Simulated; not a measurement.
# MgS (F-43m):V_S-H, thermodynamic levels from a 54-atom cell

Wanted: the transition levels of a complex in MgS (F-43m), from a cell of 54 host atoms with 1 S taken out and 1 H put in.

Calculated with an electronic-structure code; place-levels on r2SCAN runs: charge-transition levels and formation energies with image-charge correction and potential alignment at the atomic sites; PAW set soft_1.

Most raw output is cut from this account.

## (1) The structure

The cell holds 54 atoms: 27 Mg, 26 S and 1 H. Cell: a = 12.014 Å, b = 12.014 Å, c = 12.014 Å, α = 60.0°, β = 60.0°, γ = 60.0°. It derives from MgS (space group F-43m). Nearest the centre at fractional (0.417, 0.417, 0.417): H54 at 0.75 Å, Mg44 at 2.45 Å, Mg32 at 2.45 Å, Mg28 at 2.45 Å, Mg27 at 2.45 Å, S43 at 4.00 Å, S31 at 4.00 Å, S29 at 4.00 Å.

Known beforehand: the electronic dielectric constant, 4.14, and the static one, 6.73, computed on the host (DFPT, PBEsol, on the r2SCAN cell), and a cell off the functional's own equilibrium shifts the ionic part.

The cell's shortest repeat is 12.0 Å.

## (2) Charge states

Levels follow from differences of total energies between charge states, each relaxed by itself.

Each atom starts 0.05 Å or so off its site in a random direction: a symmetric start keeps its symmetry, and would miss off-centre moves and Jahn–Teller distortions. Forces are taken at one point at (¼, ¼, ¼). The cell holds 1 electron fewer than the neutral one, with a uniform background that keeps it neutral on the whole.

The sampling was tested on the host first: at the k-points planned (1x1x1 shifted 0.25 0.25 0.25) its energy lies 0.020 eV an atom from the dense-mesh value, under the bound of 0.02 eV set for this test; that bounds the host's error, not the defect's.

One of the inputs; charge, spin and start change from state to state.

Contents of qp1.relax/input.yaml:

```yaml
crystal:
  lattice:
    - [0.0, 8.49516063, 8.49516063]
    - [8.49516063, 0.0, 8.49516063]
    - [8.49516063, 8.49516063, 0.0]
  atoms:
    - { symbol: Mg, position: [0.0, 0.0, 0.0] }
    - { symbol: S, position: [0.08333333, 0.08333333, 0.08333333] }
[... 7 atom lines left out ...]
    - { symbol: S, position: [0.08333333, 0.41666667, 0.41666667] }
[... 1 atom line left out ...]
    - { symbol: S, position: [0.08333333, 0.41666667, 0.75] }
[... 3 atom lines left out ...]
    - { symbol: S, position: [0.08333333, 0.75, 0.41666667] }
    - { symbol: Mg, position: [0.0, 0.66666667, 0.66666667] }
[... 4 atom lines left out ...]
    - { symbol: S, position: [0.41666667, 0.08333333, 0.41666667] }
[... 1 atom line left out ...]
    - { symbol: S, position: [0.41666667, 0.08333333, 0.75] }
[... 1 atom line left out ...]
    - { symbol: S, position: [0.41666667, 0.41666667, 0.08333333] }
    - { symbol: Mg, position: [0.33333333, 0.33333333, 0.33333333] }
    - { symbol: Mg, position: [0.33333333, 0.33333333, 0.66666667] }
    - { symbol: S, position: [0.41666667, 0.41666667, 0.75] }
[... 1 atom line left out ...]
    - { symbol: S, position: [0.41666667, 0.75, 0.08333333] }
    - { symbol: Mg, position: [0.33333333, 0.66666667, 0.33333333] }
    - { symbol: S, position: [0.41666667, 0.75, 0.41666667] }
[... 5 atom lines left out ...]
    - { symbol: S, position: [0.75, 0.08333333, 0.41666667] }
[... 3 atom lines left out ...]
    - { symbol: S, position: [0.75, 0.41666667, 0.08333333] }
    - { symbol: Mg, position: [0.66666667, 0.33333333, 0.33333333] }
    - { symbol: S, position: [0.75, 0.41666667, 0.41666667] }
    - { symbol: Mg, position: [0.66666667, 0.33333333, 0.66666667] }
[... 3 atom lines left out ...]
    - { symbol: Mg, position: [0.66666667, 0.66666667, 0.33333333] }
[... 3 atom lines left out ...]
    - { symbol: H, position: [0.391223, 0.391223, 0.492998] }
  host:
    repeats: [3, 3, 3]
    atoms:
      - { symbol: Mg, position: [0.0, 0.0, 0.0] }
      - { symbol: S, position: [0.25, 0.25, 0.25] }
total_charge: 1
basis:
  ecutwfc: 500
  xc_grid: 2
hamiltonian:
  xc: r2scan
  pseudopotentials: { kind: paw, paw: { folder: soft_1 } }
kpoints:
  mp_grid: { grid: [1, 1, 1], shift: [0.25, 0.25, 0.25] }
scf:
  occupations: { method: fixed }
  max_iter: 100
output:
  forces: true
  charged_corrections:
    epsilon: 4.14
    static_epsilon: 6.73
    defect_position: [0.416667, 0.416667, 0.416667]
relax:
  f_tol: 0.02
  max_steps: 80
  random_displacement: { amplitude: 0.05, seed: 5631 }
checkpoint:
  write: "../qp1.relax.run"
  compress: false
  write_wavefunctions: true
  write_every: 100000
```

Command:

```sh
dft run input.yaml --threads 4 --pin off --max-ram 15073MiB --backend cpu --events-out ev --progress --plain --runs-dir out
```

Defect states can disperse in a cell of this size, so the energy is taken again at a 2×2×2 shifted mesh, on the relaxed structure.

The run of this state that the levels use, under r2SCAN:

Contents of qp1.point/input.yaml:

```yaml
crystal:
  checkpoint: "../qp1.relax.run"
  host: checkpoint
total_charge: 1
basis:
  ecutwfc: 500
  xc_grid: 2
hamiltonian:
  xc: r2scan
  pseudopotentials: { kind: paw, paw: { folder: soft_1 } }
kpoints:
  mp_grid: { grid: [2, 2, 2], shift: [0.5, 0.5, 0.5] }
scf:
  occupations: { method: fermi_dirac, width: 0.01 }
  max_iter: 100
output:
  forces: true
  eigenvalues: true
  charged_corrections:
    epsilon: 4.14
    static_epsilon: 6.73
    defect_position: [0.416667, 0.416667, 0.416667]
  eigenstates: { localisation: true }
  populations: true
  band_densities: [{ bands: [v1, v1] }, { bands: [c1, c1] }]
  write_density: true
  write_potential: true
  volumetric_format: npy
checkpoint:
  read: "../qp1.relax.run"
  write: "../qp1.point.run"
  compress: false
  write_wavefunctions: false
  write_every: 100000
```

Relaxations under r2SCAN at one point at (¼, ¼, ¼); times on 4 threads of Intel Xeon Platinum 8259CL at 2.50GHz (Skylake/Cascade Lake), shared host:

| charge | moment (μB) | occupations | outcome | steps | largest displacement against the far atoms (Å) | time |
| --- | --- | --- | --- | --- | --- | --- |
| 0 | 1 | fixed | converged | 12 | 0.92 | 16 min |
| +1 | 0 | fixed | converged | 15 | 0.62 | 6 min |
| +1 | 2 | fixed | converged | 13 | 0.89 | 17 min |
| +2 | 1 | fixed | converged | 11 | 0.72 | 15 min |

Single points under r2SCAN at a 2×2×2 shifted mesh; times on 4 threads of Intel Xeon Platinum 8259CL at 2.50GHz (Skylake/Cascade Lake), shared host:

| charge | moment (μB) | occupations | outcome | time |
| --- | --- | --- | --- | --- |
| 0 | 1 | fermi-dirac | converged | 5.4 min |
| +1 | 0 | fermi-dirac | converged | 2.1 min |
| +1 | 2 | fermi-dirac | converged | 5.7 min |
| +2 | 1 | fermi-dirac | converged | 6.3 min |

Distances (Å) from the ideal centre to the nearest atoms after relaxation with r2SCAN:

```
charge  moment (μB)      1.       2.       3.       4.       5.      6.
     0            1  H 1.10  Mg 2.38  Mg 2.38  Mg 2.39  Mg 2.40  S 3.87
    +1            0  H 0.43  Mg 2.33  Mg 2.34  Mg 2.74  Mg 2.83  S 3.90
    +1            2  H 1.07  Mg 2.37  Mg 2.37  Mg 2.38  Mg 2.39  S 3.86
    +2            1  H 0.40  Mg 2.37  Mg 2.38  Mg 2.39  Mg 2.93  S 3.93
```

## (3) Levels against the band edges, r2SCAN

A charged cell interacts with its images and the background, and its potential has another zero than the host's. place-levels removes the first by a point-charge model, screened by the static dielectric constant since the ions have relaxed around the charge, and the second by comparing potentials at atoms far from the defect.

The host is a run of the defect-free crystal in the same cutoffs, grids and k-points, so that basis and sampling errors cancel in part in the differences. The host is run in a cell of 2 atoms on a matching mesh. Its band edges are searched through the zone by a band path, so the gap is smaller than, or equal to, that on the mesh. Chemical potentials are energies per atom of S (S12 rings, Pnnm, not the stable S8 form) and H (H2 molecule), run with the same functional and cutoff.

Contents of levels.point.yaml:

```yaml
host:
  run: host.point.run
states: [q0_M1.point.run, qp1.point.run, qp1_M2.point.run, qp2_M1.point.run]
geometry_from:
  q0_M1.point.run: q0_M1.relax.run
  qp1.point.run: qp1.relax.run
  qp1_M2.point.run: qp1_M2.relax.run
  qp2_M1.point.run: qp2_M1.relax.run
  host.point.run: host.relax.run
chemical_potentials:
  S:
    energy: -905.804739
    dataset: "<sha256 of the dataset>"
  H:
    energy: -15.945394
    dataset: "<sha256 of the dataset>"
epsilon: 4.14
static_epsilon: 6.73
vertical:
  - { from: qp1.point.run, to: qp1.point_neutral.run }
  - { from: qp1_M2.point.run, to: qp1_M2.point_neutral.run }
  - { from: qp2_M1.point.run, to: qp2_M1.point_neutral.run }
```

Command:

```sh
dft place-levels levels.point.yaml -- --threads 4 --pin off --max-ram 15073MiB
```

Run time: 0.68 s. Hardware: 4 threads of Intel Xeon Platinum 8259CL at 2.50GHz (Skylake/Cascade Lake), shared host.

Levels between the charges placed, in eV above the valence top:

```
        gap (eV)  (+2/+1)  (+1/0)
r2SCAN      4.14     0.00    3.21
```

Corrections by state:

| charge | moment (μB) | image terms and alignment (eV) | band filling (eV) | ε used | over the lowest of its charge, as the program ranks them, band filling apart (eV) |
| --- | --- | --- | --- | --- | --- |
| +2 | 1.0 | 0.566 | -0.591 | 6.73 | 0.000 |
| +1 | 0.0 | 0.120 | - | 6.73 | 0.000 |
| 0 | 1.0 | 0.000 | - | - | 0.000 |
| +1 | 2.0 | 0.030 | - | 6.73 | 3.417 |

The charged structures listed were also run neutral, and place-levels reads from each pair, by the potential or the spins, how wide the charge is by which they differ; that can be the carrier of either run.

```
charge  rms radius (Å)  spread where it is widest against the cell (Å)  wide from (Å)  reading
    +2             4.6                                            2.80           1.70     wide
    +1             2.4                                            1.54           1.70   narrow
```

The neutral runs of these pairs need not share the spin of the lowest neutral state, and very wide values only mean spread over the cell.

From the program's caveats on the states, each cut to its opening words:

- charge +2 (1 μB): it parts from the run at its places by a charge that spreads by about 2.8 Å along one vector (1.7 Å or more is wide), by its potential at epsilon 4.14, taken [...]
- charge +2 (1 μB): a band-filling correction moves a carrier to the host's band edge, which changes its energy by -0.591 eV
- charge +2 (1 μB): its alignment with the host at atomic sites is doubtful: the mean over the far sites moves by -0.0500 eV from their farther parts to their nearer, more than [...]
- charge +2 (1 μB), 0 (1 μB), +1 (2 μB): flagged: stability check not made
- charge +1: its alignment with the host at atomic sites is doubtful: the mean over the far sites moves by -0.1345 eV from their farther parts to their nearer, more than [...]
- charge +1 (2 μB): it parts from the run at its places by a charge that spreads by about 3.6 Å along one vector (1.7 Å or more is wide), by its potential at epsilon 4.14, taken [...]
- charge +1 (2 μB): its moments are held at its close (magnetization.spin_locking), by a field of 1.365 eV a Bohr magneton, and its energy and levels are of the state that this [...]

The host's formation energy from the elements is -1.647 eV per atom; it sets how far the chemical potentials can move.

Limit set by the element alone; other compounds of these elements are not counted. Chemical potentials from the elements' reference states: Mg 0.00 eV, S -3.29 eV, H 0.00 eV. Formation energies (Mg-rich), with the Fermi level at the valence top and at the conduction bottom (gap 4.14 eV):

```csv
charge,at valence top (eV),at conduction bottom (eV),correction included (eV)
+2,-1.57,6.72,-0.02
+1,-1.57,2.58,0.12
0,1.64,1.64,0.00
```

```json
{"Fermi level (eV)": "0.00", "lowest formation energy (eV)": "-1.57"}
{"Fermi level (eV)": "0.38", "lowest formation energy (eV)": "-1.19"}
{"Fermi level (eV)": "0.75", "lowest formation energy (eV)": "-0.81"}
{"Fermi level (eV)": "1.13", "lowest formation energy (eV)": "-0.44"}
{"Fermi level (eV)": "1.51", "lowest formation energy (eV)": "-0.06"}
{"Fermi level (eV)": "1.88", "lowest formation energy (eV)": "0.31"}
{"Fermi level (eV)": "2.26", "lowest formation energy (eV)": "0.69"}
{"Fermi level (eV)": "2.64", "lowest formation energy (eV)": "1.07"}
{"Fermi level (eV)": "3.01", "lowest formation energy (eV)": "1.45"}
{"Fermi level (eV)": "3.39", "lowest formation energy (eV)": "1.64"}
{"Fermi level (eV)": "3.77", "lowest formation energy (eV)": "1.64"}
{"Fermi level (eV)": "4.14", "lowest formation energy (eV)": "1.64"}
```

Limit set by the element alone; other compounds of these elements are not counted. Chemical potentials from the elements' reference states: S 0.00 eV, Mg -3.29 eV, H 0.00 eV. Formation energy by charge state (S-rich; gap 4.14 eV):

| charge | at valence top (eV) | at conduction bottom (eV) | correction included (eV) |
| --- | --- | --- | --- |
| +2 | 1.73 | 10.01 | -0.02 |
| +1 | 1.73 | 5.87 | 0.12 |
| 0 | 4.94 | 4.94 | 0.00 |

```tsv
Fermi level (eV)	lowest formation energy (eV)
0.00	1.73
0.38	2.10
0.75	2.48
1.13	2.86
1.51	3.23
1.88	3.61
2.26	3.99
2.64	4.37
3.01	4.74
3.39	4.94
3.77	4.94
4.14	4.94
```

## (4) The same at the relaxations' own k-points

The relaxations' own energies give the levels at their sampling, for comparison.

Contents of levels.relax_mesh.yaml:

```yaml
host:
  run: host.relax.run
states: [q0_M1.relax.run, qp1.relax.run, qp1_M2.relax.run, qp2_M1.relax.run]
chemical_potentials:
  S:
    energy: -905.804739
    dataset: "<sha256 of the dataset>"
  H:
    energy: -15.945394
    dataset: "<sha256 of the dataset>"
```

Command:

```sh
dft place-levels levels.relax_mesh.yaml -- --threads 4 --pin off --max-ram 15073MiB
```

The job ended after 0.19 s (4 threads).

Levels between neighbouring charges, in eV above the valence top:

```
                        gap (eV)  (+2/+1)  (+1/0)
one point at (¼, ¼, ¼)      4.13    -0.01    3.20
  a 2×2×2 shifted mesh      4.14     0.00    3.21
```

Going from one point at (¼, ¼, ¼) to a 2×2×2 shifted mesh moves the levels that carry no band-filling term by up to 0.01 eV and formation energies against the elements by up to 0.16 eV; band-filling terms, which differ between samplings, are in these energies.

## (5) Another choice

The levels are placed again with one choice changed, to see how much they rest on it.

levels.try1.yaml is levels.point.yaml with these lines changed:

```diff
-epsilon: 4.14
-static_epsilon: 6.73
+epsilon: 500.0
+static_epsilon: 500.0
```

Command:

```sh
dft place-levels levels.try1.yaml -- --threads 4 --pin off --max-ram 15073MiB
```

Elapsed: 0.66 s, on 4 threads of Intel Xeon Platinum 8259CL at 2.50GHz (Skylake/Cascade Lake), shared host.

The change: a very large dielectric constant, which removes the point-charge term and changes the alignment.

Levels in eV above the valence top; the changed ones are not the defect's:

```csv
,gap (eV),(+2/+1),(+1/0)
changed,4.14,0.00,3.40
as set up,4.14,0.00,3.21
```

The largest shift is 0.19 eV, band-filling terms included.

## (6) Results

* gap of the host: 4.14 eV (r2SCAN)
* level (plus 2/plus 1): 0.00 eV above the valence top (-0.59 eV above the valence top without the band-filling term)
* level (plus 1/0): 3.21 eV above the valence top
* lowest of the charges placed, just above the valence top (0.02 eV): +1
* lowest of the charges placed, just below the conduction bottom (0.02 eV): 0
* lowest formation energy at mid-gap of the charges run, Mg-rich: 0.50 eV
* lowest formation energy at mid-gap of the charges run, S-rich: 3.80 eV

Of the charges placed (0, +1 and +2), the lowest changes at 3.21 eV (+1/0) above the valence top, in a gap of 4.14 eV. Charges below 0 were not placed, so these runs say nothing of levels that involve them. States placed: +2 at 1 μB; +1 at 0 μB and 2 μB; 0 at 1 μB. Other spin states or structures, where not listed, weren't placed. The program finds carriers beyond a band edge of the host and adds a band-filling term at charge +2 (-0.59 eV); steps to such a charge show no bound level, and a defect level inside a band would be read the same way. H is taken at its element; compounds, which aren't counted here, bound the chemical potentials and would shift these formation energies. Going from one point at (¼, ¼, ¼) to a 2×2×2 shifted mesh moves the levels that carry no band-filling term by up to 0.01 eV and formation energies against the elements by up to 0.16 eV; band-filling terms, which differ between samplings, are in these energies. The program doubts the alignment of potentials for at least one state, a sign that the cell is small. Limits: r2SCAN makes the gap too small and tends to spread out bound carriers.

[Logs are printed without paths, hosts, clocks, repeated set-up lines and the standing remarks that a program may print on its own settings, such as how far it seeks lower states.]

[Hosts, paths, dates, database ids (printed as entryN), source tags and the programs' standing remarks are cut or masked in the printed files.]

[Where a table of states has a column of steps, it counts the stored structures, which are thinned; the runs took as many ionic steps or more.]

[A defect's name tells the site on which it was built; relaxed atoms can leave that site.]

[For some hosts the program warned that the k-mesh of the response run may be too coarse for force constants and the static dielectric constant; such warnings are not shown here.]
